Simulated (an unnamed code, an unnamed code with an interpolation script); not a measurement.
# LuPO4 (I4_1/amd): what limits a Wannier interpolation of GW

Aim: vary the Wannier model and the GW settings for LuPO4 (I4_1/amd) and see what the interpolated bands lose.

Method: maximally localised Wannier functions, LDA, plane waves, PAW; PAW set soft_1, in the unnamed code.

This is a report of a sequence of runs, with most program output left out.

In doubt: one-shot GW on d or f shells is unsure (steps 6, 7, 8, 9), so the values of those runs are not to be relied on.

## 1. Set-up

Symmetry: I4_1/amd, No. 141, tetragonal system. Conventional cell: a = 6.790 Å, b = 6.790 Å, c = 5.956 Å, α = 90.00°, β = 90.00°, γ = 90.00°. Nearest to Lu lie 8 O at 2.25 to 2.36 Å. Nearest to P lie 4 O at 1.53 Å. O has 1 P at 1.53 Å and 2 Lu at 2.25 to 2.36 Å nearest. Farther neighbours and most contacts between anions are not listed.

The cell and positions come from the Crystallography Open Database and are kept as given unless a step says otherwise. Spin-orbit coupling is left out unless a step names it.

## 2. Wannier model on 8×8×8

Contents of input.yaml:

```yaml
crystal:
  lattice:
    - [-3.39475, 3.39475, 2.978]
    - [3.39475, -3.39475, 2.978]
    - [3.39475, 3.39475, -2.978]
  atoms:
    - { symbol: Lu, position: [0.75, 0.25, 0.5] }
    - { symbol: Lu, position: [0.0, 0.0, 0.0] }
    - { symbol: P, position: [0.5, 0.5, 0.0] }
    - { symbol: P, position: [0.25, 0.75, 0.5] }
    - { symbol: O, position: [0.519, 0.3413, 0.1777] }
    - { symbol: O, position: [0.0913, 0.4136, 0.3223] }
    - { symbol: O, position: [0.1636, 0.3413, 0.8223] }
    - { symbol: O, position: [0.0913, 0.769, 0.6777] }
    - { symbol: O, position: [0.231, 0.9087, 0.3223] }
    - { symbol: O, position: [0.6587, 0.481, 0.8223] }
    - { symbol: O, position: [0.5864, 0.9087, 0.6777] }
    - { symbol: O, position: [0.6587, 0.8364, 0.1777] }
kpoints:
  mp_grid: { grid: [4, 4, 4] }
hamiltonian:
  xc: lda
  pseudopotentials: { kind: paw, paw: { folder: soft_1 }, xc_functional: pbe }
scf:
  occupations: { method: fixed }
  n_extra_bands: 73
output:
  wannier:
    kmesh: [8, 8, 8]
    projections:
      - { species: Lu, l: d, shell: 5 }
      - { species: Lu, l: f, shell: 4 }
      - { species: O, l: p, shell: 2 }
    minimise: true
    write_hr: true
    seedname: w
    conv_tol: 1.0e-06
    max_iter: 20000
    stability_check: false
    disentanglement:
      window: [1.98, 19.27]
      frozen_window: [1.98, 14.67]
      conv_tol: 1.0e-08
```

The run is started by

```console
$ dft run input.yaml --threads 2 --pin off --max-ram 92160MiB --backend cuda --events-out ev --progress --plain --runs-dir out --devices 1 --max-vram 13GiB
```

Elapsed: 43 s, on 1 × NVIDIA H100 80GB HBM3 (shared by 6 runs) with 2 threads of AMD EPYC 7R13 (Zen 3), shared host; peak memory 2.8 GiB.

The run ended with an error after its SCF cycle had converged; no result of it is taken.

## 3. Wannier model on 8×8×8

Localised functions give a small Hamiltonian that interpolates between mesh points at no cost.

Edit input.yaml of step 2 so:

```diff
@@ -40,4 +40,4 @@
     disentanglement:
-      window: [1.98, 19.27]
-      frozen_window: [1.98, 14.67]
+      window: [-0.42, 18.86]
+      frozen_window: [-0.42, 14.67]
       conv_tol: 1.0e-08
```

Elapsed: 3.1 min, on 1 × NVIDIA H100 80GB HBM3 (shared by 6 runs) with 2 threads; peak memory 2.8 GiB; 3.8 min of CPU time.

This step gave:

```yaml
gauge_invariant_spread: 55.39 Å²
diagonal_spread: 0.1579 Å²
off_diagonal_spread: 3.527 Å²
total_spread: 59.08 Å²
least_projectability: 0.03726
localisation_steps: 2144
disentanglement_steps: 254
r_m_s_interpolation_error: 0.002306 eV
r_m_s_error_near_the_gap: 0.003316 eV
```

Near the gap the model misses directly solved bands by 3.3 meV r.m.s. and by 68 meV at most in the window tested. This tests the starting bands, not the corrections carried with them.

Frozen up to 6.49 eV; above it the model need not follow the bands. The electronic bands at the labelled points (eV, zero at the valence-band top):

```csv
point,band 51,band 52,band 53,band 54,band 55,band 56,band 57,band 58
Γ,-0.46,-0.45,-0.45,0.00,5.99,6.53,7.52,7.95
halfway,-0.50,-0.45,-0.43,-0.17,6.23,6.87,7.19,7.73
X,-0.63,-0.63,-0.39,-0.39,6.31,6.31,7.42,7.42
halfway,-0.75,-0.75,-0.48,-0.48,6.73,6.73,7.52,7.52
M,-0.98,-0.98,-0.60,-0.60,7.22,7.22,7.67,7.67
halfway,-0.75,-0.46,-0.41,-0.40,6.37,7.04,7.06,7.72
Γ,-0.46,-0.45,-0.45,0.00,5.99,6.53,7.52,7.95
halfway,-0.87,-0.15,-0.15,-0.13,6.96,7.22,7.36,7.58
Z,-1.11,-0.87,-0.49,-0.49,7.20,7.24,7.54,7.57
jump to Z0,-1.11,-0.87,-0.49,-0.49,7.20,7.24,7.54,7.57
halfway,-1.03,-0.99,-0.56,-0.56,7.21,7.23,7.63,7.66
M,-0.98,-0.98,-0.60,-0.60,7.22,7.22,7.67,7.67
jump to X,-0.63,-0.63,-0.39,-0.39,6.31,6.31,7.42,7.42
halfway,-0.72,-0.72,-0.41,-0.41,6.36,6.36,7.55,7.55
P,-0.84,-0.84,-0.45,-0.45,6.41,6.41,7.58,7.58
halfway,-0.72,-0.70,-0.34,-0.26,6.54,6.58,7.48,7.68
N,-0.80,-0.65,-0.21,-0.15,6.68,6.86,7.34,7.57
halfway,-0.60,-0.33,-0.24,-0.10,6.54,7.03,7.20,7.75
Γ,-0.46,-0.45,-0.45,0.00,5.99,6.53,7.52,7.95
```

The same for Kohn-Sham, solved directly:

```
point  band 51  band 52  band 53  band 54  band 55  band 56  band 57  band 58
    Γ    -0.46    -0.45    -0.45     0.00     5.99     6.53     7.51     7.52
    X    -0.63    -0.63    -0.39    -0.39     6.31     6.31     7.42     7.42
    M    -0.98    -0.98    -0.60    -0.60     7.22     7.22     7.66     7.66
    Γ    -0.46    -0.45    -0.45     0.00     5.99     6.53     7.51     7.52
    Z    -1.11    -0.87    -0.49    -0.49     7.20     7.24     7.51     7.56
   Z0    -1.11    -0.87    -0.49    -0.49     7.20     7.24     7.51     7.56
    M    -0.98    -0.98    -0.60    -0.60     7.22     7.22     7.66     7.66
    X    -0.63    -0.63    -0.39    -0.39     6.31     6.31     7.42     7.42
    P    -0.84    -0.84    -0.45    -0.45     6.41     6.41     7.56     7.56
    N    -0.80    -0.65    -0.21    -0.15     6.66     6.86     7.31     7.52
    Γ    -0.46    -0.45    -0.45     0.00     5.99     6.53     7.51     7.52
```

## 4. Wannier model on 4×4×4

Edit input.yaml of step 3 so:

```diff
@@ -28,3 +28,3 @@
   wannier:
-    kmesh: [8, 8, 8]
+    kmesh: [4, 4, 4]
     projections:
```

It took 12 s on 1 × NVIDIA H100 80GB HBM3 (shared by 6 runs) with 2 threads; peak memory 1.2 GiB.

The run ended with an error after its SCF cycle had converged; no result of it is taken.

## 5. A faulty Wannier input

This step: maximally localised Wannier functions, LDA, plane waves, PAW.

Edit input.yaml of step 4 so:

```diff
@@ -37,3 +37,3 @@
     conv_tol: 1.0e-06
-    max_iter: 20000
+    max_iter: 3
     stability_check: false
```

The run is started by

```console
$ dft run input.yaml --threads 2 --pin off --max-ram 92160MiB --backend cpu --events-out ev --progress --plain --runs-dir out
```

Run time: 0.21 s. Hardware: 2 threads; peak memory 0.084 GiB.

The program refused the input before any cycle.

The program's message: “Error: invalid value for `output.wannier.max_iter`: must be ≥ 5; got 3”

The fault put into this input: too few iterations.

## 6. G0W0: 4×4×4 mesh, 572 empty bands, screening to 150 eV, PAW set soft_1 files

G0W0 replaces the xc potential by the self-energy, built once from these orbitals. Only a window of levels is corrected, while the sums run over the empty bands that the input names.

This step: G0W0 on LDA, plane waves, PAW; PAW set soft_1.

input.yaml, the sections that differ from step 5:

```yaml
scf:
  occupations: { method: fixed }
gw:
  n_empty_bands: 572
  ecut_chi: 150.0
  qp_bands: [v38, c2]
  screening: { model: contour_deformation }
# crystal, kpoints, hamiltonian: as in step 5
# output: removed
```

The run is started by

```console
$ dft run input.yaml --threads 2 --pin off --max-ram 92160MiB --backend cuda --events-out ev --progress --plain --runs-dir out --devices 1 --max-vram 13GiB
```

Wall time 1.9 min (1 × NVIDIA H100 80GB HBM3 (shared by 6 runs) with 2 threads); peak memory 2.1 GiB.

The G0W0 gap on the mesh is 8.481 eV.

## 7. G0W0: 2×2×2 mesh, 572 empty bands, screening to 150 eV, PAW set soft_1 files

Edit input.yaml of step 6 so:

```diff
@@ -19,3 +19,3 @@
 kpoints:
-  mp_grid: { grid: [4, 4, 4] }
+  mp_grid: { grid: [2, 2, 2] }
 hamiltonian:
```

Wall time 31 s (1 × NVIDIA H100 80GB HBM3 (shared by 6 runs) with 2 threads); peak memory 1.4 GiB.

The G0W0 gap on the mesh is 8.486 eV.

## 8. G0W0: 4×4×4 mesh, 266 empty bands, screening to 90 eV, PAW set soft_1 files

Edit input.yaml of step 7 so:

```diff
@@ -19,3 +19,3 @@
 kpoints:
-  mp_grid: { grid: [2, 2, 2] }
+  mp_grid: { grid: [4, 4, 4] }
 hamiltonian:
@@ -26,4 +26,4 @@
 gw:
-  n_empty_bands: 572
-  ecut_chi: 150.0
+  n_empty_bands: 266
+  ecut_chi: 90
   qp_bands: [v38, c2]
```

The job ended after 63 s (1 × NVIDIA H100 80GB HBM3 (shared by 6 runs) with 2 threads; peak memory 1.5 GiB).

The G0W0 gap on the mesh is 8.329 eV.

## 9. G0W0: 4×4×4 mesh, 572 empty bands, screening to 150 eV, plasmon pole, PAW set soft_1 files

Edit input.yaml of step 8 so:

```diff
@@ -26,5 +26,5 @@
 gw:
-  n_empty_bands: 266
-  ecut_chi: 90
+  n_empty_bands: 572
+  ecut_chi: 150.0
   qp_bands: [v38, c2]
-  screening: { model: contour_deformation }
+  screening: { model: godby_needs }
```

Run time: 6.4 min. Hardware: 1 × NVIDIA H100 80GB HBM3 (shared by 6 runs) with 2 threads; peak memory 5 GiB; 11 min of CPU time.

The G0W0 gap on the mesh is 8.466 eV.

## 10. Interpolated results

Times are wall times on 1 × NVIDIA H100 80GB HBM3 (shared by 6 runs) with 2 threads of AMD EPYC 7R13 (Zen 3), shared host, good to a factor of about two.

| GW mesh | empty bands | cutoff (eV) | frequency | gap on mesh (eV) | gap over zone (eV) | direct gap (eV) | valence width (eV) | GW time |
| --- | --- | --- | --- | --- | --- | --- | --- | --- |
| 4×4×4 | 572 | 150 | contour deformation | 8.481 | 8.481 | 8.481 | 8.870 | 1.9 min |
| 2×2×2 | 572 | 150 | contour deformation | 8.486 | 8.316 | 8.489 | 9.033 | 31 s |
| 4×4×4 | 266 | 90 | contour deformation | 8.329 | 8.318 | 8.329 | 8.961 | 63 s |
| 4×4×4 | 572 | 150 | plasmon pole | 8.466 | 8.466 | 8.466 | 9.099 | 6.4 min |

## 11. Results

```yaml
4x4x4_mesh_572_empty_bands_screening_to_150_ev_paw_set_soft_1_files: 8.48 eV
2x2x2_mesh_572_empty_bands_screening_to_150_ev_paw_set_soft_1_files: 8.32 eV
4x4x4_mesh_266_empty_bands_screening_to_90_ev_paw_set_soft_1_files: 8.32 eV
4x4x4_mesh_572_empty_bands_screening_to_150_ev_plasmon_pole_paw_set_soft_1_files: 8.47 eV
```

In words: The largest change, −0.16 eV in the gap over the zone, comes with 2×2×2 mesh, 572 empty bands, screening to 150 eV, PAW set soft_1 files. The first run is a reference, not a converged one, and where a row moves several settings no single cause can be named. Rows on another GW mesh add that mesh's corrections to the bands of the one model. With 2×2×2 mesh, 572 empty bands, screening to 150 eV, PAW set soft_1 files the gap over the zone moves by −0.16 eV and that on the mesh by +0.004 eV. With 4×4×4 mesh, 266 empty bands, screening to 90 eV, PAW set soft_1 files the gap over the zone moves by −0.16 eV and that on the mesh by −0.15 eV. With 4×4×4 mesh, 572 empty bands, screening to 150 eV, plasmon pole, PAW set soft_1 files the gap over the zone moves by −0.02 eV and that on the mesh by −0.02 eV. Gaps over the zone and on the mesh differ where an edge lies off the mesh, or where a GW run starts from another density: the starting gap over the zone is 5.991 eV, on the GW meshes it is 5.991 eV and 5.988 eV. The many-body steps are scalar-relativistic: spin-orbit coupling is not in them.

[Paths, hosts, dates, memory and timing lines, banners, echoed tables and standing remarks are left out of the program output.]

[Logs are printed without paths, hosts, clocks, repeated set-up lines and the standing remarks that a program may print on its own settings, such as how far it seeks lower states.]

[Runs of the session that timed out or met a known fault of the program may be left out.]

[Hosts, paths, dates, database ids (printed as entryN), source tags and the programs' standing remarks are cut or masked in the printed files.]
